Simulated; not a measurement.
# Deformation potentials of Ga2S3 (Cc) by GW, part 2 of 2

Wanted: gap changes of Ga2S3 (Cc) under several strains (per length; ions relaxed at each).

A semilocal functional, HSE06 and G0W0, plane waves, PAW. Known limits of the many-body steps: not at the basis limit; no spin-orbit coupling; coarse k mesh.

So far. Step 12 (Uniaxial along z +4.0 %: G0W0): The gap on the mesh goes from 1.49 eV to 2.77 eV, a correction of +1.28 eV. Between the two edge states, bare exchange in place of the xc potential would open the gap by 7.69 eV, and correlation takes back 6.40 eV. Step 13 (Uniaxial along z +4.0 %: HSE06): The gap stands +1.32 eV against LDA.

**14. Biaxial in xy -3.0 %: LDA**

This step: DFT, LDA, plane waves, PAW; PAW set soft_1.

The cell differs from the one that the last finished run ended in (a 6.408 → 6.216 Å, b 6.408 → 6.216 Å, c 7.228 → 6.965 Å).

File input.yaml:

```yaml
crystal:
  lattice:
    - [5.386895, -3.101575, 0.0]
    - [5.386895, 3.101575, 0.0]
    - [-3.5249049757, 0.0, 6.0074160114]
  atoms:
    - { symbol: Ga, position: [0.6375703116, 0.4454619339, 0.1241519503] }
    - { symbol: Ga, position: [0.4454619339, 0.6375703116, 0.6241519503] }
    - { symbol: Ga, position: [0.2710287647, 0.1310202948, 0.1174375105] }
    - { symbol: Ga, position: [0.1310202948, 0.2710287647, 0.6174375105] }
    - { symbol: S, position: [0.9099572553, 0.0680769488, 0.984502183] }
    - { symbol: S, position: [0.0680769488, 0.9099572553, 0.484502183] }
    - { symbol: S, position: [0.4441729331, 0.2315380057, 0.5009156327] }
    - { symbol: S, position: [0.2315380057, 0.4441729331, 1.0009156327] }
    - { symbol: S, position: [0.6030508688, 0.7567026833, 0.0058027234] }
    - { symbol: S, position: [0.7567026833, 0.6030508688, 0.5058027234] }
kpoints:
  mp_grid: { grid: [4, 4, 4] }
  band_path:
    path:
      - [0.0, 0.0, 0.0]
      - [-0.36320096, 0.36320096, 0.0]
      - [-0.63679904, -0.36320096, 0.0]
      - [-0.5, -0.5, 0.0]
      - [-0.5, -0.5, 0.5]
      - [-0.72948728, -0.27051272, 0.5]
      - [-0.27051272, 0.27051272, 0.5]
      - [0.0, 0.0, 0.5]
    npoints: 1
hamiltonian:
  xc: lda
  pseudopotentials: { kind: paw, paw: { folder: soft_1 }, xc_functional: pbe }
scf:
  occupations: { method: fermi_dirac, width: 0.02 }
  n_extra_bands: 7
output:
  eigenvalues: true
  write_density: true
  write_potential: true
  elf: true
  volumetric_format: npy
```

On the command line:

```
> dft run input.yaml --threads 4 --pin off --max-ram 138240MiB --backend cuda --events-out ev --progress --plain --runs-dir out --devices 1 --max-vram 26GiB
```

Run time: 6.9 s. Hardware: 1 × NVIDIA H100 80GB HBM3 (shared by 3 runs) with 4 threads of AMD EPYC 7R13 (Zen 3), shared host; peak memory 0.97 GiB; 4.7 s of CPU time.

Numbers from this step:

```
gap                  : 1.743 eV
valence top at       : Γ
conduction bottom at : Γ
least direct gap     : 1.743 eV
```

The gap is direct, at Γ.

**15. Biaxial in xy -3.0 %: G0W0**

This step: G0W0 on LDA, plane waves, PAW; PAW set soft_1.

input.yaml, the sections that differ from step 14:

```yaml
kpoints:
  mp_grid: { grid: [2, 2, 2] }
scf:
  occupations: { method: fixed }
gw:
  n_empty_bands: 802
  ecut_chi: 140
  qp_bands: [v3, c3]
  qp_kpoints: band_edges
  screening: { model: contour_deformation }
# crystal, hamiltonian: as in step 14
# output: removed
```

Run time: 21 s. Hardware: 1 × NVIDIA H100 80GB HBM3 (shared by 3 runs) with 4 threads; peak memory 2.1 GiB; 29 s of CPU time.

This step gave:

```yaml
bands_summed: 846
rpa_eps_infinity_on_this_mesh_eigenvalues: 7.672, 7.960, 8.418
plane_waves_in_the_screening_matrix: 733
g0w0_gap_on_the_mesh: 3.032 eV
k_of_the_valence_top: 0, 0, 0
k_of_the_conduction_bottom: 0, 0, 0
starting_gap_on_the_mesh: 1.738 eV
least_direct_g0w0_gap_on_the_computed_points: 3.032 eV
```

The gap on the mesh goes from 1.74 eV to 3.03 eV, a correction of +1.29 eV. Between the two edge states, bare exchange in place of the xc potential would open the gap by 7.89 eV, and correlation takes back 6.59 eV.

**16. Biaxial in xy -3.0 %: HSE06**

This step: DFT, HSE06, plane waves, PAW; PAW set soft_1.

Edit input.yaml of step 15 so:

```diff
@@ -17,13 +17,21 @@
 kpoints:
-  mp_grid: { grid: [2, 2, 2] }
+  mp_grid: { grid: [4, 4, 2] }
+  band_path:
+    path:
+      - [0.0, 0.0, 0.0]
+      - [-0.36320096, 0.36320096, 0.0]
+      - [-0.63679904, -0.36320096, 0.0]
+      - [-0.5, -0.5, 0.0]
+      - [-0.5, -0.5, 0.5]
+      - [-0.72948728, -0.27051272, 0.5]
+      - [-0.27051272, 0.27051272, 0.5]
+      - [0.0, 0.0, 0.5]
+    npoints: 1
 hamiltonian:
-  xc: lda
-  pseudopotentials: { kind: paw, paw: { folder: soft_1 }, xc_functional: pbe }
+  xc: hse06
+  pseudopotentials: { kind: paw, paw: { folder: soft_1 } }
 scf:
   occupations: { method: fixed }
-gw:
-  n_empty_bands: 802
-  ecut_chi: 140
-  qp_bands: [v3, c3]
-  qp_kpoints: band_edges
-  screening: { model: contour_deformation }
+  n_extra_bands: 7
+output:
+  eigenvalues: true
```

Wall time 39 s (1 × NVIDIA H100 80GB HBM3 (shared by 3 runs) with 4 threads); peak memory 1.4 GiB; 63 s of CPU time.

Numbers from this step:

* gap: 3.091 eV
* valence top at: Γ
* conduction bottom at: Γ
* least direct gap: 3.091 eV

The gap stands +1.35 eV against LDA.

**17. Uniaxial along x +1.5 %: LDA**

This step: DFT, LDA, plane waves, PAW; PAW set soft_1.

The cell differs from the one that the last finished run ended in (a 6.216 → 6.481 Å, b 6.216 → 6.481 Å, c 6.965 → 7.049 Å, α 116.0 → 117.1°, β 116.0 → 117.1°, γ 59.9 → 59.1°).

File input.yaml:

```yaml
crystal:
  lattice:
    - [5.6368025, -3.1975, 0.0]
    - [5.6368025, 3.1975, 0.0]
    - [-3.6884314952, 0.0, 6.0074160114]
  atoms:
    - { symbol: Ga, position: [0.637419416, 0.4445146433, 0.1265093411] }
    - { symbol: Ga, position: [0.4445146433, 0.637419416, 0.6265093411] }
    - { symbol: Ga, position: [0.2667189962, 0.1358706432, 0.1158872001] }
    - { symbol: Ga, position: [0.1358706432, 0.2667189962, 0.6158872001] }
    - { symbol: S, position: [0.9091710288, 0.0872281294, 0.97934641] }
    - { symbol: S, position: [0.0872281294, 0.9091710288, 0.47934641] }
    - { symbol: S, position: [0.4277605663, 0.2478719971, 0.5004060087] }
    - { symbol: S, position: [0.2478719971, 0.4277605663, 1.0004060087] }
    - { symbol: S, position: [0.5854714445, 0.7565531352, 0.01066104] }
    - { symbol: S, position: [0.7565531352, 0.5854714445, 0.51066104] }
kpoints:
  mp_grid: { grid: [4, 4, 4] }
  band_path:
    path:
      - [0.0, 0.0, 0.0]
      - [-0.36320096, 0.36320096, 0.0]
      - [-0.63679904, -0.36320096, 0.0]
      - [-0.5, -0.5, 0.0]
      - [-0.5, -0.5, 0.5]
      - [-0.72948728, -0.27051272, 0.5]
      - [-0.27051272, 0.27051272, 0.5]
      - [0.0, 0.0, 0.5]
    npoints: 1
hamiltonian:
  xc: lda
  pseudopotentials: { kind: paw, paw: { folder: soft_1 }, xc_functional: pbe }
scf:
  occupations: { method: fermi_dirac, width: 0.02 }
  n_extra_bands: 7
output:
  eigenvalues: true
```

Run time: 11 s. Hardware: 1 × NVIDIA H100 80GB HBM3 (shared by 3 runs) with 4 threads; peak memory 0.91 GiB.

This step gave:

| Quantity | Value |
| --- | --- |
| gap | 1.683 eV |
| valence top at | Γ |
| conduction bottom at | Γ |
| least direct gap | 1.683 eV |

The gap is direct, at Γ.

**18. Uniaxial along x +1.5 %: G0W0**

This step: G0W0 on LDA, plane waves, PAW; PAW set soft_1.

input.yaml, the sections that differ from step 17:

```yaml
kpoints:
  mp_grid: { grid: [2, 2, 2] }
scf:
  occupations: { method: fixed }
gw:
  n_empty_bands: 802
  ecut_chi: 140
  qp_bands: [v3, c3]
  qp_kpoints: band_edges
  screening: { model: contour_deformation }
# crystal, hamiltonian: as in step 17
# output: removed
```

Wall time 33 s (1 × NVIDIA H100 80GB HBM3 (shared by 3 runs) with 4 threads); peak memory 2.2 GiB; 34 s of CPU time.

Numbers from this step:

- bands summed: 846
- RPA ε∞ on this mesh (eigenvalues): 6.783, 7.000, 7.764
- plane waves in the screening matrix: 827
- G0W0 gap on the mesh: 3.008 eV
- k of the valence top: 0, 0, 0
- k of the conduction bottom: 0, 0, 0
- starting gap on the mesh: 1.680 eV
- least direct G0W0 gap on the computed points: 3.008 eV

The gap on the mesh goes from 1.68 eV to 3.01 eV, a correction of +1.33 eV. Between the two edge states, bare exchange in place of the xc potential would open the gap by 7.78 eV, and correlation takes back 6.45 eV.

**19. Uniaxial along x +1.5 %: HSE06**

This step: DFT, HSE06, plane waves, PAW; PAW set soft_1.

Edit input.yaml of step 18 so:

```diff
@@ -17,13 +17,21 @@
 kpoints:
-  mp_grid: { grid: [2, 2, 2] }
+  mp_grid: { grid: [4, 4, 2] }
+  band_path:
+    path:
+      - [0.0, 0.0, 0.0]
+      - [-0.36320096, 0.36320096, 0.0]
+      - [-0.63679904, -0.36320096, 0.0]
+      - [-0.5, -0.5, 0.0]
+      - [-0.5, -0.5, 0.5]
+      - [-0.72948728, -0.27051272, 0.5]
+      - [-0.27051272, 0.27051272, 0.5]
+      - [0.0, 0.0, 0.5]
+    npoints: 1
 hamiltonian:
-  xc: lda
-  pseudopotentials: { kind: paw, paw: { folder: soft_1 }, xc_functional: pbe }
+  xc: hse06
+  pseudopotentials: { kind: paw, paw: { folder: soft_1 } }
 scf:
   occupations: { method: fixed }
-gw:
-  n_empty_bands: 802
-  ecut_chi: 140
-  qp_bands: [v3, c3]
-  qp_kpoints: band_edges
-  screening: { model: contour_deformation }
+  n_extra_bands: 7
+output:
+  eigenvalues: true
```

The job ended after 33 s (1 × NVIDIA H100 80GB HBM3 (shared by 3 runs) with 4 threads; peak memory 1.4 GiB; 56 s of CPU time).

Numbers from this step:

| Item | Value |
| --- | --- |
| gap | 3.031 eV |
| valence top at | Γ |
| conduction bottom at | Γ |
| least direct gap | 3.031 eV |

The gap stands +1.35 eV against LDA.

**20. Gaps under strain**

Gaps in eV; G0W0 is the start's gap plus the shift on one mesh and one count of bands for all cells.

```
                 strain   LDA  G0W0@LDA  HSE06  change, LDA  change, G0W0@LDA  change, HSE06
             unstrained  1.70      3.02   3.05            -                 -              -
     hydrostatic +1.0 %  1.64      2.96   2.98       −0.056            −0.056         −0.064
     hydrostatic +4.0 %  1.45      2.73   2.75       −0.251            −0.285         −0.300
uniaxial along z +4.0 %  1.49      2.77   2.81       −0.205            −0.243         −0.234
   biaxial in xy -3.0 %  1.74      3.03   3.09       +0.047            +0.016         +0.045
uniaxial along x +1.5 %  1.68      3.01   3.03       −0.013            −0.008         −0.015
```

**21. Results**

```
unstrained              : LDA 1.70, G0W0@LDA 3.02, HSE06 3.05 eV
hydrostatic +1.0 %      : LDA 1.64, G0W0@LDA 2.96, HSE06 2.98 eV
hydrostatic +4.0 %      : LDA 1.45, G0W0@LDA 2.73, HSE06 2.75 eV
uniaxial along z +4.0 % : LDA 1.49, G0W0@LDA 2.77, HSE06 2.81 eV
biaxial in xy -3.0 %    : LDA 1.74, G0W0@LDA 3.03, HSE06 3.09 eV
uniaxial along x +1.5 % : LDA 1.68, G0W0@LDA 3.01, HSE06 3.03 eV
```

**Reading.** Hydrostatic +1.0 %: the G0W0@LDA gap changes by −0.06 eV. Hydrostatic +4.0 %: the G0W0@LDA gap changes by −0.28 eV. Uniaxial along z +4.0 %: the G0W0@LDA gap changes by −0.24 eV. Biaxial in xy -3.0 %: the G0W0@LDA gap changes by under 0.03 eV, which these settings can't resolve. The slope for hydrostatic strain is −0.071 eV for each per cent, between unstrained and hydrostatic +4.0 %. The slope for uniaxial z strain is −0.061 eV for each per cent, between unstrained and uniaxial along z +4.0 %. LDA misses the unstrained G0W0@LDA gap by −1.32 eV but its changes by 0.038 eV at most. HSE06 misses the unstrained G0W0@LDA gap by +0.03 eV but its changes by 0.029 eV at most. Levels are read on the mesh, at the zone's corners and at the band edges found on the unstrained path, so a valley that moves off them is missed. The count of screening plane waves jumps between cells, which leaves noise of a few hundredths of an eV in G0W0. The 2×2×2 mesh is coarse for this cell (its supercell is 13 Å along the shortest edge). The RPA ε∞ on it, from the LDA start, is 6.97, 7.14 and 7.87; such meshes misread the long-range screening, most where the gap is narrow. The many-body steps are scalar-relativistic: spin-orbit coupling is not in them.

[Paths, hosts, dates, memory and timing lines, banners, echoed tables and standing remarks are left out of the program output.]

[Logs are printed without paths, hosts, clocks, repeated set-up lines and the standing remarks that a program may print on its own settings, such as how far it seeks lower states.]

[Runs of the session that timed out or met a known fault of the program may be left out.]

[Cells called generated may have been cut or substituted from an entry of the Crystallography Open Database or the Materials Project.]

[Hosts, paths, dates, database ids (printed as entryN), source tags and the programs' standing remarks are cut or masked in the printed files.]
